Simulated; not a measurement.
**ZnS (F-43m): Cu_i (void), q = +2**

How does the lattice of ZnS (F-43m) respond to Cu_i (void) at charge +2, and which states lie at the filling edge? The model is a cell of 54 host atoms with 1 Cu put in.

Method: plane-wave PAW DFT, r2SCAN; relaxation and single points of a defect supercell at fixed charge in a uniform background.

## Step 1: Starting point

The cell holds 55 atoms: 27 Zn, 27 S and 1 Cu. Cell: a = 11.435 Å, b = 11.435 Å, c = 11.435 Å, α = 60.0°, β = 60.0°, γ = 60.0°. It derives from ZnS (space group F-43m). Nearest the centre at fractional (0.083, 0.750, 0.750): Cu55 at 0.00 Å, Zn17 at 2.33 Å, Zn13 at 2.33 Å, Zn5 at 2.33 Å, Zn35 at 2.33 Å, S52 at 2.70 Å, S48 at 2.70 Å, S54 at 2.70 Å. The cell carries charge +2.

Screening for the image-charge correction: ε∞ = 6.09, ε0 = 9.21, computed on the host (DFPT, PBEsol, on the r2SCAN cell), and a cell off the functional's own equilibrium shifts the ionic part.

The cell's shortest repeat is 11.4 Å.

The run is spin-polarised, with the moment locked to 1 μB.

## Step 2: Relaxing the atoms, r2SCAN

Random displacements of about 0.05 Å break the site symmetry at the start, so that the relaxation can reach a distorted minimum if there is one. Forces are taken at one point at (¼, ¼, ¼). The cell holds 2 electrons fewer than the neutral one, with a uniform background that keeps it neutral on the whole. The electron count is odd, so at least one spin is unpaired; this run locks the moment at 1 μB.

Input file qp2_M1.relax/input.yaml:

```yaml
crystal:
  lattice:
    - [0.0, 8.08548368, 8.08548368]
    - [8.08548368, 0.0, 8.08548368]
    - [8.08548368, 8.08548368, 0.0]
  atoms:
    - { symbol: Zn, position: [0.0, 0.0, 0.0] }
    - { symbol: S, position: [0.25, 0.25, 0.25] }
    - { symbol: Zn, position: [0.0, 0.0, 0.33333333] }
    - { symbol: S, position: [0.25, 0.25, 0.58333333] }
    - { symbol: Zn, position: [0.0, 0.0, 0.66666667] }
    - { symbol: S, position: [0.25, 0.25, 0.91666667] }
    - { symbol: Zn, position: [0.0, 0.33333333, 0.0] }
    - { symbol: S, position: [0.25, 0.58333333, 0.25] }
    - { symbol: Zn, position: [0.0, 0.33333333, 0.33333333] }
    - { symbol: S, position: [0.25, 0.58333333, 0.58333333] }
    - { symbol: Zn, position: [0.0, 0.33333333, 0.66666667] }
    - { symbol: S, position: [0.25, 0.58333333, 0.91666667] }
    - { symbol: Zn, position: [0.0, 0.66666667, 0.0] }
    - { symbol: S, position: [0.25, 0.91666667, 0.25] }
    - { symbol: Zn, position: [0.0, 0.66666667, 0.33333333] }
    - { symbol: S, position: [0.25, 0.91666667, 0.58333333] }
    - { symbol: Zn, position: [0.0, 0.66666667, 0.66666667] }
    - { symbol: S, position: [0.25, 0.91666667, 0.91666667] }
    - { symbol: Zn, position: [0.33333333, 0.0, 0.0] }
    - { symbol: S, position: [0.58333333, 0.25, 0.25] }
    - { symbol: Zn, position: [0.33333333, 0.0, 0.33333333] }
    - { symbol: S, position: [0.58333333, 0.25, 0.58333333] }
    - { symbol: Zn, position: [0.33333333, 0.0, 0.66666667] }
    - { symbol: S, position: [0.58333333, 0.25, 0.91666667] }
    - { symbol: Zn, position: [0.33333333, 0.33333333, 0.0] }
    - { symbol: S, position: [0.58333333, 0.58333333, 0.25] }
    - { symbol: Zn, position: [0.33333333, 0.33333333, 0.33333333] }
    - { symbol: S, position: [0.58333333, 0.58333333, 0.58333333] }
    - { symbol: Zn, position: [0.33333333, 0.33333333, 0.66666667] }
    - { symbol: S, position: [0.58333333, 0.58333333, 0.91666667] }
    - { symbol: Zn, position: [0.33333333, 0.66666667, 0.0] }
    - { symbol: S, position: [0.58333333, 0.91666667, 0.25] }
    - { symbol: Zn, position: [0.33333333, 0.66666667, 0.33333333] }
    - { symbol: S, position: [0.58333333, 0.91666667, 0.58333333] }
    - { symbol: Zn, position: [0.33333333, 0.66666667, 0.66666667] }
    - { symbol: S, position: [0.58333333, 0.91666667, 0.91666667] }
    - { symbol: Zn, position: [0.66666667, 0.0, 0.0] }
    - { symbol: S, position: [0.91666667, 0.25, 0.25] }
    - { symbol: Zn, position: [0.66666667, 0.0, 0.33333333] }
    - { symbol: S, position: [0.91666667, 0.25, 0.58333333] }
    - { symbol: Zn, position: [0.66666667, 0.0, 0.66666667] }
    - { symbol: S, position: [0.91666667, 0.25, 0.91666667] }
    - { symbol: Zn, position: [0.66666667, 0.33333333, 0.0] }
    - { symbol: S, position: [0.91666667, 0.58333333, 0.25] }
    - { symbol: Zn, position: [0.66666667, 0.33333333, 0.33333333] }
    - { symbol: S, position: [0.91666667, 0.58333333, 0.58333333] }
    - { symbol: Zn, position: [0.66666667, 0.33333333, 0.66666667] }
    - { symbol: S, position: [0.91666667, 0.58333333, 0.91666667] }
    - { symbol: Zn, position: [0.66666667, 0.66666667, 0.0] }
    - { symbol: S, position: [0.91666667, 0.91666667, 0.25] }
    - { symbol: Zn, position: [0.66666667, 0.66666667, 0.33333333] }
    - { symbol: S, position: [0.91666667, 0.91666667, 0.58333333] }
    - { symbol: Zn, position: [0.66666667, 0.66666667, 0.66666667] }
    - { symbol: S, position: [0.91666667, 0.91666667, 0.91666667] }
    - { symbol: Cu, position: [0.083333, 0.75, 0.75] }
  host:
    repeats: [3, 3, 3]
    atoms:
      - { symbol: Zn, position: [0.0, 0.0, 0.0] }
      - { symbol: S, position: [0.75, 0.75, 0.75] }
total_charge: 2
basis:
  ecutwfc: 500
  xc_grid: 2
hamiltonian:
  xc: r2scan
  pseudopotentials: { kind: paw, paw: { folder: soft_1 } }
kpoints:
  mp_grid: { grid: [1, 1, 1], shift: [0.25, 0.25, 0.25] }
magnetization:
  spin_polarized: true
  initial_magnetization: 1
  spin_locking: { lock_magnetization: hard }
scf:
  occupations: { method: fixed }
  max_iter: 60
output:
  forces: true
  charged_corrections:
    epsilon: 6.09
    static_epsilon: 9.21
    defect_position: [0.083333, 0.75, 0.75]
relax:
  f_tol: 0.02
  max_steps: 80
  random_displacement: { amplitude: 0.05, seed: 9429 }
checkpoint:
  write: "../qp2_M1.relax.run"
  compress: false
  write_wavefunctions: true
  write_every: 100000
```

On the command line:

```sh
> dft run input.yaml --threads 4 --pin off --max-ram 15073MiB --backend cpu --events-out ev --progress --plain --runs-dir out
```

Numbers of over 12 decimals in the logs are rounded to 6 here.

What it wrote:

```text
[... repeated set-up lines and file paths are left out, and long positions are rounded to six places ...]
Warning: This run holds its total moment fixed (magnetization.spin_locking.lock_magnetization: hard) and mixes its density by anderson or broyden (scf.mixing.algorithm, typed or taken by auto). [...]
Engine: dft, aarch64-unknown-linux-gnu
Pseudopotentials: kind: paw
Pseudopotential: Zn, paw, valence charge 12, recommended cutoff 500 eV (meta_gga), soft_1/Zn.paw
Pseudopotential: S, paw, valence charge 6, recommended cutoff 500 eV (meta_gga), soft_1/S.paw
Pseudopotential: Cu, paw, valence charge 19, recommended cutoff 500 eV (meta_gga), soft_1/Cu.paw
Functional definition: r2SCAN
  parameter k0 = 0.174
  parameter k1 = 0.065
  parameter a1 = 4.9479
  exchange = r2scan_x(k0 = k0, k1 = k1, a1 = a1)
  correlation = r2scan_c
Crystal: 55 atoms, lattice volume = 1057.178 Å³
Basis set: ecut = 500 eV, 26813 PW (Γ), exchange–correlation on 180×180×180 points (8 copies of the dense FFT grid, shifted against one another)
Bands: 307, of which v1, the nominal top of the filled ones, is band 252 counted from 1 (251 counted from 0)
Symmetry: 1 space group operations
k-points: 1
Non-local potential: Zn, projectors of the file, l = 0: 2, l = 1: 2, l = 2: 3, l = 3: 1
Non-local potential: S, projectors of the file, l = 0: 2, l = 1: 2, l = 2: 1
Non-local potential: Cu, projectors of the file, l = 0: 3, l = 1: 2, l = 2: 3, l = 3: 1
PAW form: soft (Blöchl's): semilocal exchange-correlation on the pseudo side does not see the compensation charge
PAW frozen core: Zn, regenerated for the run's functional (the file was generated under x = pbe(κ = 0.804, μ = 0.219515), c = pbe(β = 0.066725))
PAW frozen core: S, regenerated for the run's functional (the file was generated under x = pbe(κ = 0.804, μ = 0.219515), c = pbe(β = 0.066725))
PAW frozen core: Cu, regenerated for the run's functional (the file was generated under x = pbe(κ = 0.804, μ = 0.219515), c = pbe(β = 0.066725))
PAW one-centre angular grid: Zn, 590 points (default); XC on 160 Gauss nodes
PAW one-centre angular grid: S, 302 points (default); XC on 160 Gauss nodes
PAW one-centre angular grid: Cu, 590 points (default); XC on 160 Gauss nodes
Initial density: superposition of atomic densities (chi_scale 0.1, normalization cell, long waves kept (reshape's long-wave potential 0.03 eV rms))
Starting moments: Σ|m| = 1 μB on 55 of 55 sites
Initial wavefunctions: pseudopotential atomic-orbital guess
Functional: x = r2scan, c = r2scan; τ floored in thin density (d = 2e-4 eV/Å³)
SCF iter   1: F=—  HF=-120946.967791 eV  |F-HF|=—  |Δ(HF+E_count)|=         —  Δρ=4.27e-2 (↑3.40e-2 ↓4.27e-2)  dr2=3.56e1  dr2_τ=1.09e-1  dr2_m=9.78e-1  M=1.000 μB ∫|m|=1.043 μB  β_m=1.20  ethr=3.10e-3  ⟨swp⟩=5.0  Hψ=2254  notcnv=0  defer=98
preconditioner: auto → Resta (q_TF=auto, 2.411 Å⁻¹)  ε∞=5.4  [insulator: Δε(μ)=0.031 eV  Ē_g=12.101 eV  n_scr=258 (ndim 8)  ℏωp=25.4 eV  f_vac=0.000  ε∞_Penn≈5.4]
spin=Collinear: Resta preconditioning applied to the charge; magnetization (m = ρ↑ − ρ↓) channel mixes plain (no charge-response kernel on spin).
SCF iter   2: F=—  HF=-120941.677942 eV  |F-HF|=—  |Δ(HF+E_count)|=    5.29e0  Δρ=2.72e-2 (↑1.91e-2 ↓2.72e-2)  dr2=1.03e1  dr2_τ=2.64e-2  dr2_m=1.38e0  M=1.000 μB ∫|m|=1.088 μB  β_m=1.20  ethr=3.10e-3  ⟨swp⟩=2.5  Hψ=1184  notcnv=0  defer=107  κ⁻¹=1.0e0(r=1)
SCF iter   3: F=—  HF=-120941.590519 eV  |F-HF|=—  |Δ(HF+E_count)|=   8.74e-2  Δρ=1.22e-2 (↑1.22e-2 ↓1.20e-2)  dr2=4.22e0  dr2_τ=1.06e-2  dr2_m=2.11e-2  M=1.000 μB ∫|m|=1.200 μB  β_m=1.20  ethr=2.05e-3  ⟨swp⟩=2.5  Hψ=1184  notcnv=0  defer=104  κ⁻¹=1.0e-1(r=2)
SCF iter   4: F=—  HF=-120941.426808 eV  |F-HF|=—  |Δ(HF+E_count)|=   1.64e-1  Δρ=6.02e-3 (↑4.95e-3 ↓6.02e-3)  dr2=1.06e0  dr2_τ=3.16e-3  dr2_m=3.00e-2  M=1.000 μB ∫|m|=1.299 μB  β_m=1.20  ethr=8.40e-4  ⟨swp⟩=3.0  Hψ=1019  notcnv=0  defer=107  κ⁻¹=1.2e-2(r=3)
SCF iter   5: F=—  HF=-120941.519565 eV  |F-HF|=—  |Δ(HF+E_count)|=   9.28e-2  Δρ=2.75e-3 (↑2.75e-3 ↓2.61e-3)  dr2=2.59e-1  dr2_τ=7.51e-4  dr2_m=8.94e-4  M=1.000 μB ∫|m|=1.223 μB  β_m=1.20  ethr=2.10e-4  ⟨swp⟩=2.5  Hψ=1180  notcnv=0  defer=107  κ⁻¹=4.0e-3(r=4)
SCF iter   6: F=—  HF=-120941.615815 eV  |F-HF|=—  |Δ(HF+E_count)|=   9.62e-2  Δρ=2.53e-3 (↑1.68e-3 ↓2.53e-3)  dr2=7.67e-2  dr2_τ=4.30e-4  dr2_m=1.50e-2  M=1.000 μB ∫|m|=1.177 μB  β_m=1.20  ethr=5.15e-5  ⟨swp⟩=2.5  Hψ=1021  notcnv=0  defer=107  κ⁻¹=6.3e-4(r=5)
SCF iter   7: F=—  HF=-120941.623564 eV  |F-HF|=—  |Δ(HF+E_count)|=   7.75e-3  Δρ=7.14e-4 (↑7.07e-4 ↓7.14e-4)  dr2=1.27e-2  dr2_τ=5.18e-5  dr2_m=7.25e-5  M=1.000 μB ∫|m|=1.191 μB  β_m=1.20  ethr=1.53e-5  ⟨swp⟩=2.5  Hψ=1022  notcnv=0  defer=107  κ⁻¹=1.7e-4(r=6)
SCF iter   8: F=—  HF=-120941.617430 eV  |F-HF|=—  |Δ(HF+E_count)|=   6.13e-3  Δρ=3.27e-4 (↑2.68e-4 ↓3.27e-4)  dr2=2.01e-3  dr2_τ=1.14e-5  dr2_m=1.05e-4  M=1.000 μB ∫|m|=1.200 μB  β_m=1.20  ethr=2.52e-6  ⟨swp⟩=3.0  Hψ=1020  notcnv=0  defer=107  κ⁻¹=2.2e-5(r=7)
SCF iter   9: F=—  HF=-120941.620695 eV  |F-HF|=—  |Δ(HF+E_count)|=   3.27e-3  Δρ=2.73e-4 (↑2.00e-4 ↓2.73e-4)  dr2=1.46e-3  dr2_τ=5.47e-6  dr2_m=6.71e-5  M=1.000 μB ∫|m|=1.201 μB  β_m=1.20  ethr=3.99e-7  ⟨swp⟩=2.0  Hψ=1108  notcnv=0  defer=107  κ⁻¹=4.0e-6(r=8)
SCF iter  10: F=—  HF=-120941.621670 eV  |F-HF|=—  |Δ(HF+E_count)|=   9.75e-4  Δρ=2.34e-4 (↑1.65e-4 ↓2.34e-4)  dr2=1.19e-3  dr2_τ=3.24e-6  dr2_m=2.71e-5  M=1.000 μB ∫|m|=1.202 μB  β_m=1.20  ethr=2.91e-7  ⟨swp⟩=2.0  Hψ=999  notcnv=0  defer=107  κ⁻¹=4.8e-6(r=8)
SCF iter  11: F=—  HF=-120941.622431 eV  |F-HF|=—  |Δ(HF+E_count)|=   7.61e-4  Δρ=7.73e-5 (↑7.73e-5 ↓7.25e-5)  dr2=1.15e-4  dr2_τ=8.00e-7  dr2_m=1.96e-5  M=1.000 μB ∫|m|=1.202 μB  β_m=1.20  ethr=2.37e-7  ⟨swp⟩=2.0  Hψ=1002  notcnv=0  defer=107  κ⁻¹=5.6e-6(r=8)
SCF iter  12: F=—  HF=-120941.622601 eV  |F-HF|=—  |Δ(HF+E_count)|=   1.70e-4  Δρ=9.31e-5 (↑3.76e-5 ↓9.31e-5)  dr2=9.32e-5  dr2_τ=5.82e-7  dr2_m=2.08e-5  M=1.000 μB ∫|m|=1.203 μB  β_m=1.20  ethr=2.29e-8  ⟨swp⟩=2.0  Hψ=1016  notcnv=0  defer=107  κ⁻¹=1.5e-5(r=8)
SCF iter  13: F=—  HF=-120941.622643 eV  |F-HF|=—  |Δ(HF+E_count)|=   4.21e-5  Δρ=7.07e-5 (↑3.47e-5 ↓7.07e-5)  dr2=7.87e-5  dr2_τ=2.79e-7  dr2_m=8.89e-6  M=1.000 μB ∫|m|=1.203 μB  β_m=1.20  ethr=1.85e-8  ⟨swp⟩=2.0  Hψ=1003  notcnv=0  defer=107  κ⁻¹=1.4e-5(r=8)
SCF iter  14: F=—  HF=-120941.622656 eV  |F-HF|=—  |Δ(HF+E_count)|=   1.37e-5  Δρ=5.45e-5 (↑2.57e-5 ↓5.45e-5)  dr2=5.45e-5  dr2_τ=1.59e-7  dr2_m=5.24e-6  M=1.000 μB ∫|m|=1.202 μB  β_m=1.20  ethr=1.56e-8  ⟨swp⟩=1.5  Hψ=739  notcnv=0  defer=107  κ⁻¹=3.7e-5(r=8)
[...]
SCF iter   8: F=—  HF=-120942.792193 eV  |F-HF|=—  |Δ(HF+E_count)|=   1.81e-6  Δρ=1.00e-5 (↑6.48e-6 ↓1.00e-5)  dr2=2.58e-6  dr2_τ=1.18e-8  dr2_m=6.44e-8  M=1.000 μB ∫|m|=1.182 μB  β_m=1.20  ethr=1.34e-9  ⟨swp⟩=2.0  Hψ=1019  notcnv=0  defer=98  κ⁻¹=3.4e-6(r=7)
SCF iter   9: F=—  HF=-120942.792193 eV  |F-HF|=—  |Δ(HF+E_count)|=   1.87e-7  Δρ=3.56e-6 (↑3.56e-6 ↓2.81e-6)  dr2=4.06e-7  dr2_τ=1.57e-9  dr2_m=9.17e-9  M=1.000 μB ∫|m|=1.182 μB  β_m=1.20  ethr=5.13e-10  ⟨swp⟩=2.5  Hψ=896  notcnv=0  defer=98  κ⁻¹=3.0e-6(r=8)
SCF iter  10: F=—  HF=-120942.792193 eV  |F-HF|=—  |Δ(HF+E_count)|=   1.19e-7  Δρ=3.46e-6 (↑1.35e-6 ↓3.46e-6)  dr2=1.54e-7  dr2_τ=6.32e-10  dr2_m=2.14e-8  M=1.000 μB ∫|m|=1.182 μB  β_m=1.20  ethr=8.08e-11  ⟨swp⟩=2.0  Hψ=1017  notcnv=0  defer=98  κ⁻¹=3.0e-6(r=8)
SCF iter  11: F=—  HF=-120942.792193 eV  |F-HF|=—  |Δ(HF+E_count)|=   2.98e-8  Δρ=2.67e-6 (↑9.09e-7 ↓2.67e-6)  dr2=9.45e-8  dr2_τ=2.68e-10  dr2_m=1.10e-8  M=1.000 μB ∫|m|=1.182 μB  β_m=1.20  ethr=1.99e-11  ⟨swp⟩=4.0  Hψ=1674  notcnv=0  κ⁻¹=4.0e-6(r=8)
SCF iter  12: F=—  HF=-120942.792193 eV  |F-HF|=—  |Δ(HF+E_count)|=   1.28e-8  Δρ=1.75e-6 (↑7.05e-7 ↓1.75e-6)  dr2=4.38e-8  dr2_τ=1.24e-10  dr2_m=4.34e-9  M=1.000 μB ∫|m|=1.182 μB  β_m=1.20  ethr=1.88e-11  ⟨swp⟩=3.0  Hψ=1628  notcnv=0  κ⁻¹=2.9e-6(r=8)
SCF iter  13: F=—  HF=-120942.792193 eV  |F-HF|=—  |Δ(HF+E_count)|=   1.22e-8  Δρ=6.02e-7 (↑3.77e-7 ↓6.02e-7)  dr2=7.45e-9  dr2_τ=2.62e-11  dr2_m=5.09e-10  M=1.000 μB ∫|m|=1.182 μB  β_m=1.20  ethr=8.71e-12  ⟨swp⟩=3.0  Hψ=1624  notcnv=0  κ⁻¹=9.2e-6(r=8)
SCF iter  14: F=-120942.792193 eV  HF=-120942.792193 eV  |F-HF|=4.66e-10  |Δ(HF+E_count)|=   3.33e-9  Δρ=4.34e-7 (↑1.72e-7 ↓4.34e-7)  dr2=2.22e-9  dr2_τ=1.19e-11  dr2_m=3.95e-10  M=1.000 μB ∫|m|=1.182 μB  ethr=1.48e-12  ⟨swp⟩=2.5  Hψ=1372  notcnv=0
SCF 7 converged in 14 iterations: F = -120942.792193 eV  dr2 = 2.22e-9
relax step   7: F+E_penalty+E_count = -120942.79219321 eV  Δ(F+E_penalty+E_count) = -4.086e-4 eV  max|allowed force component| = 1.875e-2 eV/Å  Δτ_max = 0.0118 Å  (14 SCF iters, accepted)
NSCF: frozen V_eff on 1 k-points
the band table was solved once a step of the walk had ended and its energy, with any forces and stress, was formed, with the checks that follow a solve (2690 applications of the Hamiltonian). They found nothing against the state; [...]
iter 1 solved again at ethr=1.00e-12 eV; its pass at ethr=3.10e-3 eV (dr2=2.21e-9 eV) is discarded
SCF iter   1: F=—  HF=-120942.792193 eV  |F-HF|=—  |Δ(HF+E_count)|=         —  Δρ=4.32e-7 (↑1.71e-7 ↓4.32e-7)  dr2=2.23e-9  dr2_τ=1.21e-11  dr2_m=3.90e-10  M=1.000 μB ∫|m|=1.182 μB  β_m=1.20  ethr=1.00e-12  ⟨swp⟩=2.0  Hψ=2215  notcnv=0
SCF iter   2: F=-120942.792193 eV  HF=-120942.792193 eV  |F-HF|=4.51e-10  |Δ(HF+E_count)|=   1.08e-9  Δρ=4.80e-7 (↑1.86e-7 ↓4.80e-7)  dr2=2.59e-9  dr2_τ=8.78e-12  dr2_m=3.76e-10  M=1.000 μB ∫|m|=1.182 μB  ethr=1.00e-12  ⟨swp⟩=2.0  Hψ=1125  notcnv=0
SCF 8 converged in 2 iterations: F = -120942.792193 eV  dr2 = 2.59e-9
NSCF: frozen V_eff on 1 k-points
the band table was solved once a step of the walk had ended and its energy, with any forces and stress, was formed, with the checks that follow a solve (1848 applications of the Hamiltonian). They found nothing against the state; [...]
SCF converged after 2 iterations
Stability not checked: this state was not tested for a lower state beside it, because the mixer in use, unlike msr1, does not test its closes by its own steps (another_mixer; see scf.mixing.algorithm and scf.lower_state_search)
Magnetization: 1.0000 μB (252.0000 up, 251.0000 down)
Absolute magnetization: 1.1851 μB (∫|ρ↑−ρ↓|, with the PAW one-centre terms)
Spin contamination: 0.0008 ħ² per cell (⟨S²⟩ above its minimum at these occupations)
Per-site moments (μB) at R_I (Å): [(0.00594145, 0.960179), (0.016165, 0.957340), (0.00308063, 0.958568), [... 52 left out ...]
Free energy (F): -120942.792193 eV
Harris-Foulkes:  -120942.792193 eV  (|F-HF|=4.51e-10)
Internal energy: -120942.792193 eV  (E = F + TS)
E sigma→0 (E₀):  -120942.792193 eV
Fermi energy:    5.776259 (↑ 5.758562, ↓ 5.776259) eV
--- Per-component energies (eV) ---
  E_band       = -515.358268
  E_kinetic    = 7042.239397
  E_local      = -68544.608747  (includes V_loc(G=0)·N_el)
  E_nonlocal   = 24139.991818
  E_hartree    = 26680.001373
  E_xc         = -4200.600193
  E_vxc        = -3856.777252  (∫ρ·V_xc dr)
  E_paw        = -70234.236676  (= ΣΔE_a)
  E_vpaw       = -12843.998615  (= ΣTr[D̂ρ^β])
  E_aug_tail   = 0.002314  (compensation charges beyond the density's cutoff)
  E_vtau       = 187.787780  (kinetic-family band-sum trace: ∫τ·v_τ [+ j·A + Jᵃ·Aᵃ] dr)
  E_ewald      = -35817.386016
  E_core_change = -8.195463  (= ΣΔE_core)
  E_smearing   = -0.000000  (= −TS)
  E_closure    = -0.000000  (closes the sum)
  E_deformation_potential = 24.328897  (in the stress; not in F)
  Σ components = -120942.792193   (vs F -120942.792193, Δ=0.00e0)
--- Forces (eV/Å), atoms counted from 1 ---
  atom   1  Zn    -0.00161707     0.00037657    -0.00297569
  atom   2  S      0.00123494    -0.00178947     0.00319978
  [... 2 atoms left out ...]
  atom   5  Zn    -0.00401771    -0.00395636    -0.00159441
  [... 4 atoms left out ...]
  atom  10  S     -0.00198305    -0.00723384     0.00232770
  [... 2 atoms left out ...]
  atom  13  Zn    -0.00289565     0.00318265     0.00372366
  [... 2 atoms left out ...]
  atom  16  S     -0.00352630    -0.00666322    -0.00289275
  atom  17  Zn     0.00478327    -0.00319849     0.00306456
  [... 17 atoms left out ...]
  atom  35  Zn     0.00154053     0.00507985    -0.00520360
  [... 12 atoms left out ...]
  atom  48  S     -0.00266507     0.00578111     0.00077859
  [... 3 atoms left out ...]
  atom  52  S     -0.00911063     0.00837956     0.00989766
  [... 1 atom left out ...]
  atom  54  S      0.01874870    -0.00144659    -0.00130360
  atom  55  Cu    -0.00213321     0.00319447    -0.00079245
  max |Σ_I F_I| component: 6.14e-4 eV/Å
--- Charged-cell corrections in eV (Makov–Payne, q = +2.000 e, ε = 9.210) ---
  F (periodic)     = -120942.792193  (uncorrected; the corrections below are reported, never added to it)
  E_corr1          = +0.886569  (monopole, q²α_M/2εL)
  F Makov-Payne    = -120941.905624  (F + E_corr1; no measured alignment; for a localised charge, not one spread in a band: unchecked)
  no potential alignment in this run, which stands beside a crystal: run the host's input off dft write-host-input, and read the two finished runs by dft place-levels (neither reads a slab, a wire or a sheet, whose cell leaves a vacuum)
--- Band table (eV) ---
  k-point 0 ↑: bands = ["-109.5295", "-65.5162", "-65.4205", "-65.2525", [... 299 left out ...] "13.0423", "13.0608", "13.0713", "13.1529"]
  k-point 0 ↓: bands = ["-109.3415", "-65.2429", "-65.2181", "-65.1742", [... 299 left out ...] "13.0515", "13.0714", "13.0863", "13.1625"]
--- Relaxed structure (7 steps of the walk, 7 accepted, 0 SCFs on fresh bases) ---
  F+E_penalty+E_count = -120942.79219321 eV   max|allowed force component| = 1.875e-2 eV/Å
  atoms:
    - { symbol: Zn, position: [0.001991, -7.202333558685892e-5, -0.002246] }
    - { symbol: S, position: [0.251343, 0.249544, 0.251506] }
    [... 2 atoms left out ...]
    - { symbol: Zn, position: [-0.007499, 0.017682, 0.657514] }
    [... 4 atoms left out ...]
    - { symbol: S, position: [0.246190, 0.588374, 0.587966] }
    [... 2 atoms left out ...]
    - { symbol: Zn, position: [-0.003486, 0.658117, 0.018018] }
    [... 2 atoms left out ...]
    - { symbol: S, position: [0.248471, 0.914706, 0.586345] }
    - { symbol: Zn, position: [-0.009185, 0.664880, 0.660247] }
    [... 17 atoms left out ...]
    - { symbol: Zn, position: [0.353127, 0.660185, 0.663235] }
    [... 12 atoms left out ...]
    - { symbol: S, position: [0.918595, 0.586233, 0.914561] }
    [... 3 atoms left out ...]
    - { symbol: S, position: [0.914733, 0.918218, 0.582072] }
    [... 1 atom left out ...]
    - { symbol: S, position: [0.921263, 0.912830, 0.912874] }
    - { symbol: Cu, position: [0.086720, 0.749168, 0.750025] }
```

Wall time 13 min (4 threads of Arm Neoverse V1, shared host); peak memory 5.1 GiB.

(Continued in part 2 of 2.)

[Logs are printed without paths, hosts, clocks, repeated set-up lines and the standing remarks that a program may print on its own settings, such as how far it seeks lower states.]

[Hosts, paths, dates, database ids (printed as entryN), source tags and the programs' standing remarks are cut or masked in the printed files.]

[A defect's name tells the site on which it was built; relaxed atoms can leave that site.]

[For some hosts the program warned that the k-mesh of the response run may be too coarse for force constants and the static dielectric constant; such warnings are not shown here.]
